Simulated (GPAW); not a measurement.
# A GW chain in GPAW: SrHfN2 (R-3m)

Aim: the G0W0 gap of SrHfN2 (R-3m) on LDA, step by step.

Program: GPAW 26.7.0. Level of theory: LDA and many-body steps on it, plane waves. Results are calculated unless marked as measured.

## 1. Starting point

It takes space group R-3m (No. 166, trigonal). The conventional cell has a = 3.357 Å, b = 3.357 Å, c = 17.766 Å, α = 90.00°, β = 90.00°, γ = 120.00°. Nearest to Sr lie 6 N at 2.64 Å. Nearest to Hf lie 6 N at 2.26 Å. N has 3 Hf at 2.26 Å and 3 Sr at 2.64 Å nearest. Farther neighbours and most contacts between anions are not listed.

Structure file:

```cif
data_structure
_symmetry_space_group_name_H-M 'P 1'
_symmetry_Int_Tables_number 1
_cell_length_a 6.2311
_cell_length_b 6.2311
_cell_length_c 6.2311
_cell_angle_alpha 31.252
_cell_angle_beta 31.252
_cell_angle_gamma 31.252
_cell_volume 57.79
loop_
_atom_site_label
_atom_site_type_symbol
_atom_site_fract_x
_atom_site_fract_y
_atom_site_fract_z
_atom_site_occupancy
Sr1 Sr 0.00000 0.00000 0.00000 1
Hf2 Hf 0.50000 0.50000 0.50000 1
N3 N 0.23263 0.23263 0.23263 1
N4 N 0.76737 0.76737 0.76737 1
```

The cell and positions are those that the Materials Project relaxed with its own functionals (PBE, PBE+U or r2SCAN), kept fixed. Spin-orbit coupling is left out unless a step names it.

## 2. Ground state

This step: GPAW 26.7.0; DFT, LDA, plane waves, PAW.

The ground-state density comes first.

The input, run.py:

```python
import json
import numpy as np
from gpaw.mpi import world
from ase import Atoms
from gpaw import GPAW, PW, FermiDirac

atoms = Atoms(['Sr', 'Hf', 'N', 'N'],
    cell=[[1.6783631056, 0.9690033908, 5.9220280018],
      [-1.6783631056, 0.9690033908, 5.9220280018],
      [0.0000000000, -1.9380067816, 5.9220280018]],
    scaled_positions=[[0.0000000000, 0.0000000000, 0.0000000000],
      [0.5000000000, 0.5000000000, 0.5000000000],
      [0.2326320000, 0.2326320000, 0.2326320000],
      [0.7673680000, 0.7673680000, 0.7673680000]],
    pbc=(True, True, True))
calc = GPAW(mode=PW(600),
    xc='LDA',
    kpts={'size': (8, 8, 8), 'gamma': True},
    occupations=FermiDirac(0.001),
    nbands=-8,
    convergence={'density': 1e-6, 'bands': -3},
    maxiter=100,
    txt='gs.txt')
atoms.calc = calc
res = {'energy': atoms.get_potential_energy()}
kpts = calc.get_ibz_k_points()
res['kpts'] = kpts
res['eigenvalues'] = [calc.get_eigenvalues(kpt=k) for k in range(len(kpts))]
res['n_electrons'] = calc.get_number_of_electrons()
calc.write('gs.gpw')

if world.rank == 0:
    with open('result.json', 'w') as f:
        json.dump(res, f, default=lambda x: x.tolist())
```

Command:

```sh
$ mpirun -n 4 gpaw python run.py
```

Numbers of over 12 decimals in the logs are rounded to 6 here.

What it wrote:

```text
__  _  _
 | _ |_)|_||  |
 |__||  | ||/\| - 26.7.0

Input parameters:
  mode=PW(ecut=600.0),
  convergence={'density': 1e-06, 'bands': -3},
  kpts=MonkhorstPack(size=(8, 8, 8), gamma=True),
  maxiter=100,
  nbands=-8,
  occupations=Occupations(name='fermi-dirac', width=0.001, fixmagmom=False),
  xc=XC(name='LDA')
  [... matrices ...]
Diagonalizing LCAO Hamiltonian
Converting LCAO to pw mode

       N

       Hf

       N

       Sr

Atoms  # Å, Bohr magnetons
|   | symbol |         x |        y |         z |    initial magnetic moments |
| 0 |     Sr |  0.000000 | 0.000000 |  0.000000 | ( 0.0000,  0.0000,  0.0000) |
| 1 |     Hf |  0.000000 | 0.000000 |  8.883042 | ( 0.0000,  0.0000,  0.0000) |
| 2 |      N | -0.000000 | 0.000000 |  4.132960 | ( 0.0000,  0.0000,  0.0000) |
| 3 |      N |  0.000000 | 0.000000 | 13.633124 | ( 0.0000,  0.0000,  0.0000) |

Unit cell  # Å
| periodic |         x |         y |        z |  lengths |    angles |
|      yes |  1.678363 |  0.969003 | 5.922028 | 6.231074 | 31.251628 |
|      yes | -1.678363 |  0.969003 | 5.922028 | 6.231074 | 31.251628 |
|      yes |  0.000000 | -1.938007 | 5.922028 | 6.231074 | 31.251628 |

Number of symmetries: 12
Symmetry operations  # r_c * U_cc + t_c -> r_c
|    | kind |            matrix            |
|  0 |  E   |  1, 0, 0,  0, 1, 0,  0, 0, 1 |
|  1 |  σ   |  1, 0, 0,  0, 0, 1,  0, 1, 0 |
|  2 |  σ   |  0, 1, 0,  1, 0, 0,  0, 0, 1 |
|  3 |  C3  |  0, 1, 0,  0, 0, 1,  1, 0, 0 |
|  4 |  C3  |  0, 0, 1,  1, 0, 0,  0, 1, 0 |
|  5 |  σ   |  0, 0, 1,  0, 1, 0,  1, 0, 0 |
|  6 |  C2  |  0, 0,-1,  0,-1, 0, -1, 0, 0 |
|  7 |  S6  |  0, 0,-1, -1, 0, 0,  0,-1, 0 |
|  8 |  S6  |  0,-1, 0,  0, 0,-1, -1, 0, 0 |
|  9 |  C2  |  0,-1, 0, -1, 0, 0,  0, 0,-1 |
| 10 |  C2  | -1, 0, 0,  0, 0,-1,  0,-1, 0 |
| 11 |  i   | -1, 0, 0,  0,-1, 0,  0, 0,-1 |

BZ-sampling:
  Number of BZ points: 512
  Number of IBZ points: 65

  Monkhorst-Pack size: [8, 8, 8]
  Monkhorst-Pack shift: [0.0625, 0.0625, 0.0625]

K-points  # in reciprocal-cell coordinates
|     |                                coordinates |     weight |
|   0 | (  0.00000000,   0.00000000,   0.00000000) | 0.00195312 |
|   1 | (  0.12500000,   0.00000000,  -0.12500000) | 0.01171875 |
|   2 | (  0.12500000,   0.00000000,   0.00000000) | 0.01171875 |
|   3 | (  0.12500000,   0.12500000,  -0.12500000) | 0.01171875 |
|   4 | (  0.12500000,   0.12500000,   0.00000000) | 0.01171875 |
|   5 | (  0.12500000,   0.12500000,   0.12500000) | 0.00390625 |
|   6 | (  0.25000000,  -0.12500000,  -0.12500000) | 0.01171875 |
|   7 | (  0.25000000,   0.00000000,  -0.25000000) | 0.01171875 |
|   8 | (  0.25000000,   0.00000000,  -0.12500000) | 0.02343750 |
|   9 | (  0.25000000,   0.00000000,   0.00000000) | 0.01171875 |
| ... |                                            |            |
|  64 | (  0.50000000,   0.50000000,   0.50000000) | 0.00195312 |

Plane wave coefficients: 1961
Cutoff: 600.0 eV

Spin-components: 1 (collinear spins)
Bands:           24
Projectors:      21
Spin-degeneracy: 2
Datatype:        complex128

  Storage: CPU
  Wave functions: 48_796_800 bytes (12_199_200 per core)
  Projectors: 58_962_800 bytes (14_740_700 per core)
  [... matrices ...]
Parallelization:
  kpt:    4
  domain: 1
  band:   1

Density:
  Valence electrons: 32.0
  Components: 1
  Grid points: [36 36 36]
  Charge: 0.0  # |e|

Potential:
  Grid points: [36 36 36]

species:
  Sr:
    name:    Strontium
    Z:       38.0
    valence: 10
    core:    28
    charge:  0.0  # [|e|]
    compensation charges:
      type: gauss
      rc: 0.40  # [Å]
      lmax: 2
    cutoffs:
      filter: 2.39  # [Å]
      core: 1.85  # [Å]
    projectors
    | kind |    occ | energy [eV] | rcut [Å] |
    |   4s |  2.000 |     -40.901 |    1.291 |
    |   5s |  2.000 |      -3.641 |    1.291 |
    |   4p |  6.000 |     -22.864 |    1.291 |
    |    p |        |       4.348 |    1.291 |
    |    d |        |       0.000 |    1.254 |

    Using partial waves for Sr as LCAO basis

  Hf:
    name:    Hafnium
    Z:       72.0
    valence: 12
    core:    60
    charge:  0.0  # [|e|]
    compensation charges:
      type: gauss
      rc: 0.41  # [Å]
      lmax: 2
    cutoffs:
      filter: 2.36  # [Å]
      core: 4.02  # [Å]
    projectors
    | kind |    occ | energy [eV] | rcut [Å] |
    |   5s |  2.000 |     -66.988 |    1.397 |
    |   6s |  2.000 |      -5.250 |    1.397 |
    |   5p |  6.000 |     -35.740 |    1.307 |
    |   6p |  0.000 |      -1.470 |    1.307 |
    |   5d |  2.000 |      -2.880 |    1.334 |
    |    d |        |      24.331 |    1.334 |

    Using partial waves for Hf as LCAO basis

  N:
    name:    Nitrogen
    Z:       7.0
    valence: 5
    core:    2
    charge:  0.0  # [|e|]
    compensation charges:
      type: gauss
      rc: 0.18  # [Å]
      lmax: 2
    cutoffs:
      filter: 1.11  # [Å]
      core: 0.96  # [Å]
    projectors
    | kind |    occ | energy [eV] | rcut [Å] |
    |   2s |  2.000 |     -18.420 |    0.603 |
    |   2p |  3.000 |      -7.237 |    0.529 |
    |    s |        |       8.791 |    0.603 |
    |    p |        |      19.974 |    0.529 |
    |    d |        |       0.000 |    0.577 |

    Using partial waves for N as LCAO basis

Reference energy: -498979.812439  # eV

eigensolver:
  PPCG
  Converge bands: -3
  niter=2

density mixing:
  MSR1-Mixer
  Pratt-step length: 0.05
  Maximum mixing coefficient: 0.75
  Old densities: 10
  SVD Regularization: 0.005
  Good broyden scale: 1.0
  Trust region scale: 1.0
  Backstep threshold: 4.0
  History deletion threshold: 6.0
  Fourier metric: weight=20.0, sigma=0.015

occupation numbers:
  Fermi-Dirac:
    width: 0.0010  # eV

poisson solver:
  ecut: 4800.0  # eV

xc functional:
  name: None

Initialization done in: 3.044 s

convergence criteria:
- Maximum integral of absolute [dens]ity change: 1e-06 electrons / valence electron
- Maximum [total energy] change in last 3 cyles: 0.0005 eV / valence electron
- Maximum integral of absolute [eigenst]ate change: 4e-08 eV^2 / valence electron
maximum number of iterations: 100

SCF iterations
|iter     |     time |      energy | eigst |  dens |
|iter:   1|  |  -38.868028 | +1.01 |       |
|iter:   2|  |  -37.489485 | -0.31 | -0.82 |
|iter:   3|  |  -34.516452 | +0.08 | -0.88 |
|iter:   4|  |  -34.491346 | -1.84 | -1.49 |
|iter:   5|  |  -34.486067 | -2.19 | -1.70 |
|iter:   6|  |  -34.484538c| -2.90 | -2.64 |
|iter:   7|  |  -34.484366c| -4.05 | -2.98 |
|iter:   8|  |  -34.484378c| -5.02 | -3.41 |
|iter:   9|  |  -34.484379c| -5.44 | -4.06 |
|iter:  10|  |  -34.484379c| -5.78 | -5.00 |
|iter:  11|  |  -34.484379c| -6.00 | -5.69 |
|iter:  12|  |  -34.484379c| -6.26 | -6.42c|
|iter:  13|  |  -34.484379c| -6.85 | -7.17c|
|iter:  14|  |  -34.484379c| -7.47c| -7.80c|

Converged in 14 steps
SCF loop duration: 33.132 s (2.367 s/step)
Energy contributions relative to reference atoms: (reference = -498979.812439)
  [... matrices ...]
Energy contributions:
  Kinetic:          20.928074
  Coulomb:         -20.060844
  Zero:             -0.794476
  External:          0.000000
  Xc:              -34.557133
  Entropy:          -0.000000
  Spinorbit:         0.000000
  ----------------------------
  Free energy:     -34.484379
  Extrapolated:    -34.484379

dipole moment: (0.000000, 0.000000, -69.404588)  # |e|*Ang

Fermi level: 8.541
Eigenvalues  # (at kpt = [0.000, 0.000, 0.000])
| band index |      eig [eV] | occ [0-2] |
|          0 |       -52.598 |     2.000 |
|        ... |               |           |
|          8 |        -5.172 |     2.000 |
|          9 |        -2.577 |     2.000 |
|         10 |         3.927 |     2.000 |
|         11 |         5.544 |     2.000 |
|         12 |         5.544 |     2.000 |
|         13 |         8.237 |     2.000 |
|         14 |         8.434 |     2.000 |
|         15 |         8.434 |     2.000 |
|         16 |        10.706 |     0.000 |
|         17 |        11.365 |     0.000 |
|         18 |        11.365 |     0.000 |
|         19 |        11.930 |     0.000 |
|         20 |        13.776 |     0.000 |
|         21 |        13.776 |     0.000 |
|         22 |        14.722 |     0.000 |
|         23 |        15.333 |     0.000 |

Gap: 0.249 eV
Transition (v -> c):
  (s=0, k=0, n=15, [0.00, 0.00, 0.00]) -> (s=0, k=60, n=16, [0.50, 0.50, 0.00])
Direct/indirect transitions are different
Direct gap: 0.815 eV
Transition at: (s=0, k=60, n=15, [0.50, 0.50, 0.00])
# Writing to gs.gpw (mode='')
  [... matrices ...]
```

It took 38 s on 4 MPI ranks of Arm Neoverse V2, shared host; peak memory 1.1 GiB.

This step gave:

- total energy: -34.48 eV
- gap: 0.2486 eV
- k of the valence top: 0, 0, 0
- k of the conduction bottom: 0.5, 0.5, 0
- least direct gap: 0.8151 eV

The gap is indirect, with the least direct gap 0.57 eV higher.

## 3. Empty states on the mesh, 4×4×4 mesh, 78 bands

The sums over transitions need many empty states on a uniform mesh; this step solves for them.

The input, run.py:

```python
import json
import numpy as np
from gpaw.mpi import world
from gpaw import GPAW

calc = GPAW('gs.gpw').fixed_density(kpts={'size': (4, 4, 4), 'gamma': True},
    nbands=91,
    convergence={'bands': 78},
    txt='nscf.txt')
calc.write('full.gpw', mode='all')
res = {}
kpts = calc.get_ibz_k_points()
res['kpts'] = kpts
res['eigenvalues'] = [calc.get_eigenvalues(kpt=k) for k in range(len(kpts))]
res['n_electrons'] = calc.get_number_of_electrons()

if world.rank == 0:
    with open('result.json', 'w') as f:
        json.dump(res, f, default=lambda x: x.tolist())
```

Command:

```sh
$ mpirun -n 4 gpaw python run.py
```

What it wrote:

```text
Diagonalizing LCAO Hamiltonian
Converting LCAO to pw mode
convergence criteria:
- Maximum integral of absolute [eigenst]ate change: 4e-08 eV^2 / valence electron
maximum number of iterations: 100

SCF iterations
|iter     |     time |      energy | eigst |  dens |
|iter:   1|  |             | +3.88 |       |
|iter:   2|  |             | +2.61 |       |
|iter:   3|  |             | +1.42 |       |
[...]
|iter:  12|  |             | -6.45 |       |
|iter:  13|  |             | -7.07 |       |
|iter:  14|  |             | -7.68c|       |
SCF steps: 14
  __  _  _
 | _ |_)|_||  |
 |__||  | ||/\| - 26.7.0

Input parameters:
  mode=PW(ecut=600.0),
  convergence={'bands': 78},
  gpts=array([36, 36, 36]),
  kpts=MonkhorstPack(size=(4, 4, 4), gamma=True),
  maxiter=100,
  nbands=91,
  occupations=Occupations(name='fermi-dirac', width=0.001, fixmagmom=False),
  parallel={},
  xc=XC(name='LDA')
# Writing to full.gpw (mode='all')
  [... matrices ...]

timing:  # [seconds]
  Total: 0.034  # ━━━━━━━━━━━━━━━━━━━━━━━━━━━━━━━━━━━━━━━━━━━━━━━━━━━━━━━━━━━
```

Wall time 32 s (4 MPI ranks); peak memory 1.1 GiB.

Numbers from this step:

```
gap                                                           : 0.2486 eV
k of the valence top                                          : 0, 0, 0
k of the conduction bottom                                    : 0.5, 0.5, 0
least direct gap                                              : 0.8151 eV
k points computed                                             : 13
lowest point of the top converged band, above the valence top : 49.70 eV
```

On this mesh the gap is 0.249 eV.

## 4. Screening and self-energy, 4×4×4 mesh, 68 bands, screening to 65 eV

Now the one-shot GW correction: screening in the RPA, then the self-energy of the levels asked for.

This step: G0W0 on LDA, plane waves, PAW.

The input, run.py:

```python
import json
import numpy as np
from gpaw.mpi import world
from gpaw.response.g0w0 import G0W0

gw = G0W0('full.gpw',
    filename='gw',
    kpts=[0, 10],
    bands=(14, 18),
    ecut=65,
    nbands=68,
    integrate_gamma='WS',
    ppa=True)
gw.calculate()
res = {mode: {k: v for k, v in r.items() if k != 'sigma_eskwn'}
       for mode, r in gw.all_results.items()}

if world.rank == 0:
    with open('result.json', 'w') as f:
        json.dump(res, f, default=lambda x: x.tolist())
```

Command:

```sh
$ mpirun -n 4 gpaw python run.py
```

What it wrote:

```text
Using integrator: PointIntegrator
FrequencyGridDescriptor(from 0.000+0.000j to 0.000+27.211j eV, 2 points)
Nonperiodic BCs:  [False False False]
Using integrator: PointIntegrator
FrequencyGridDescriptor(from 0.000+0.000j to 0.000+27.211j eV, 2 points)
Nonperiodic BCs:  [False False False]
  ___  _ _ _
 |   || | | |
 | | || | | |
 |__ ||_____|
 |___|

BZ k-points: Symmetries present (total): 12

  [... matrices ...]
64 k-points: 4 x 4 x 4 Monkhorst-Pack grid + [1/8,1/8,1/8]
13 k-points in the irreducible part of the Brillouin zone
       k-points in crystal coordinates                weights
   0:     0.00000000    0.00000000    0.00000000          1/64
   1:     0.25000000    0.00000000   -0.25000000          6/64
   2:     0.25000000    0.00000000    0.00000000          6/64
   3:     0.25000000    0.25000000   -0.25000000          6/64
   4:     0.25000000    0.25000000    0.00000000          6/64
   5:     0.25000000    0.25000000    0.25000000          2/64
   6:     0.50000000    0.00000000    0.00000000          3/64
   7:     0.50000000    0.25000000   -0.25000000          6/64
   8:     0.50000000    0.25000000    0.00000000         12/64
   9:     0.50000000    0.25000000    0.25000000          6/64
          ...
  12:     0.50000000    0.50000000    0.50000000          1/64

Distributing spins, k-points and bands (1 x 2 x 4) over 4 processes
Number of blocks: 1

Quasi particle states:
k-points (IBZ indices): [0, 10]
Band range: (14, 18)
  [... matrices ...]
Computational parameters:
Plane wave cut-off: 65 eV
Number of bands: 68
Coulomb cutoff: None
Broadening: 0.1 eV

fxc modes: GW
Kernel: RPA
Using Godby-Needs plasmon-pole approximation:
  Fitting energy: i*E0, E0 = 1.000 Hartree
Summing all q:

Calculating screened Coulomb potential
No Coulomb truncation
FrequencyGridDescriptor(from 0.000+0.000j to 0.000+27.211j eV, 2 points)
Removing empty qpoint cache files...

Calculating chi0 body with:
    Ground state adapter containing:
    Number of spins: 1
    Number of kpoints: 64
    Number of irreducible kpoints: 13
    Number of completely occupied states: 16
    Number of partially occupied states: 16
    Occupied states memory: 11.390625 M / cpu

    Linear response parametrization:
    q_c: [0.0, 0.0, 0.0]
    Number of frequency points: 2
    Planewave cutoff: 65.0
    Number of bands: 68
    Number of planewaves: 61
    Broadening (eta): 1e-06
    comm.size: 4
    kncomm.size: 4
    blockcomm.size: 1

    Memory estimate of potentially large arrays:
        chi0_wGG: 0.113556 M / cpu
Integrating chi0 body.

Symmetries of q_c:
    Direct symmetries (Uq -> q): 12
    Indirect symmetries (TUq -> q): 0
In total 12 allowed symmetries.

  [... matrices ...]
13 groups of equivalent kpoints. 79.6875% reduction.

Integral kind: response function
Integrating chi0 head and wings.

Symmetries of q_c:
    Direct symmetries (Uq -> q): 12
    Indirect symmetries (TUq -> q): 0
In total 12 allowed symmetries.

  [... matrices ...]
13 groups of equivalent kpoints. 79.6875% reduction.

Integral kind: response function wings

Calculating chi0 body with:
    Ground state adapter containing:
    Number of spins: 1
    Number of kpoints: 64
    Number of irreducible kpoints: 13
    Number of completely occupied states: 16
    Number of partially occupied states: 16
    Occupied states memory: 11.390625 M / cpu

    Linear response parametrization:
[... the further q-points ...]

Results:
f:      Occupation numbers
eps:     KS-eigenvalues [eV]
vxc:     KS vxc [eV]
exx:     Exact exchange [eV]
sigma:   Self-energies [eV]
dsigma:  Self-energy derivatives
Z:       Renormalization factors
qp:      QP-energies [eV]

k-point 0 (0): (0.000, 0.000, 0.000)                GW
band       f     eps     vxc     exx   sigma  dsigma       Z      qp
                                                                   GW
  14   1.000   8.434 -17.851 -20.676   3.404  -0.279   0.782   8.887
  15   1.000   8.434 -17.851 -20.676   3.404  -0.279   0.782   8.887
  16   0.000  10.706 -13.380  -7.851  -4.167  -0.214   0.824  11.828
  17   0.000  11.365 -16.379 -10.423  -4.266  -0.224   0.817  12.745

k-point 1 (10): (0.500, 0.500, 0.000)                GW
band       f     eps     vxc     exx   sigma  dsigma       Z      qp
                                                                   GW
  14   1.000   7.736 -17.738 -20.941   3.616  -0.280   0.781   8.058
  15   1.000   7.867 -17.643 -20.525   3.359  -0.278   0.782   8.240
  16   0.000   8.682 -12.997  -8.412  -3.437  -0.213   0.824   9.628
  17   0.000  13.236 -17.237 -10.758  -4.517  -0.256   0.796  14.798
```

Wall time 80 s (4 MPI ranks); peak memory 2 GiB.

Numbers from this step:

- G0W0 gap on the points computed: 0.7407 eV
- least direct G0W0 gap on the computed points: 1.388 eV
- Z at the valence top: 0.7821
- Z at the conduction bottom: 0.8241
- starting gap on the mesh: 0.2486 eV
- k of the valence top: 0, 0, 0
- k of the conduction bottom: 0.5, 0.5, 0

The gap on the mesh goes from 0.25 eV to 0.74 eV, a correction of +0.49 eV.

Limits: finite bands, cutoff and mesh; model gap, bands may invert with spin-orbit coupling; no spin-orbit coupling. v1 is the top filled band, c1 the lowest empty one. Levels before and after the correction, in eV, zero at the valence-band top of each column:

|  | conduction bottom | valence top |
| --- | --- | --- |
| Kohn-Sham | 0.25 | 0.00 |
| G0W0 | 0.74 | 0.00 |

|  | level | energy (eV) |
| --- | --- | --- |
| Kohn-Sham | Γ v2-v1 | 0.000 |
| Kohn-Sham | Γ c1 | 2.273 |
| Kohn-Sham | Γ c2 | 2.931 |
| Kohn-Sham | (0.5 0.5 0) v2 | -0.698 |
| Kohn-Sham | (0.5 0.5 0) v1 | -0.567 |
| Kohn-Sham | (0.5 0.5 0) c1 | 0.249 |
| Kohn-Sham | (0.5 0.5 0) c2 | 4.802 |
| G0W0 | Γ v2-v1 | 0.000 |
| G0W0 | Γ c1 | 2.941 |
| G0W0 | Γ c2 | 3.858 |
| G0W0 | (0.5 0.5 0) v2 | -0.828 |
| G0W0 | (0.5 0.5 0) v1 | -0.647 |
| G0W0 | (0.5 0.5 0) c1 | 0.741 |
| G0W0 | (0.5 0.5 0) c2 | 5.911 |

## 5. Where the time went

Times are wall times on 4 MPI ranks of Arm Neoverse V2, shared host, good to a factor of about two.

| step | time | share | memory (GiB) |
| --- | --- | --- | --- |
| ground state | 38 s | 25 % | 1.1 |
| empty states on the mesh | 32 s | 21 % | 1.1 |
| screening and self-energy | 80 s | 54 % | 2.0 |

## 6. What came out

```yaml
lda_gap: 0.25 eV, indirect
g0w0_gap_on_the_mesh: 0.74 eV
gw_settings: 4×4×4 mesh, 68 bands, screening to 65 eV, Godby-Needs plasmon pole
known_limits: not at the basis limit; no spin-orbit coupling
```

**Reading.** G0W0 moves the gap on the mesh from 0.25 eV to 0.74 eV (+0.49 eV), with Z of 0.78 and 0.82 at the edges. Only 2 of the mesh's irreducible points were corrected, so a valley elsewhere could overtake. The dearest step here is «screening and self-energy». Bands and cutoff are finite, so the gap is not at the basis limit. The miss can reach some tenths of an eV and take either sign; the mesh is an error of its own. These stock PAW sets were not made for GW; the filled d or f shell of Hf lies in the frozen core, which bears on start and correction. In the G0W0 run levels were corrected at 2 k points alone, so a gap called «on the mesh» is the least over those, and an edge elsewhere would be missed. The many-body steps are scalar-relativistic: spin-orbit coupling is not in them.

[Paths, hosts, dates, memory and timing lines, banners, echoed tables and standing remarks are left out of the program output.]

[Logs are printed without paths, hosts, clocks, repeated set-up lines and the standing remarks that a program may print on its own settings, such as how far it seeks lower states.]

[Runs of the session that timed out or met a known fault of the program may be left out.]

[Hosts, paths, dates, database ids (printed as entryN), source tags and the programs' standing remarks are cut or masked in the printed files.]
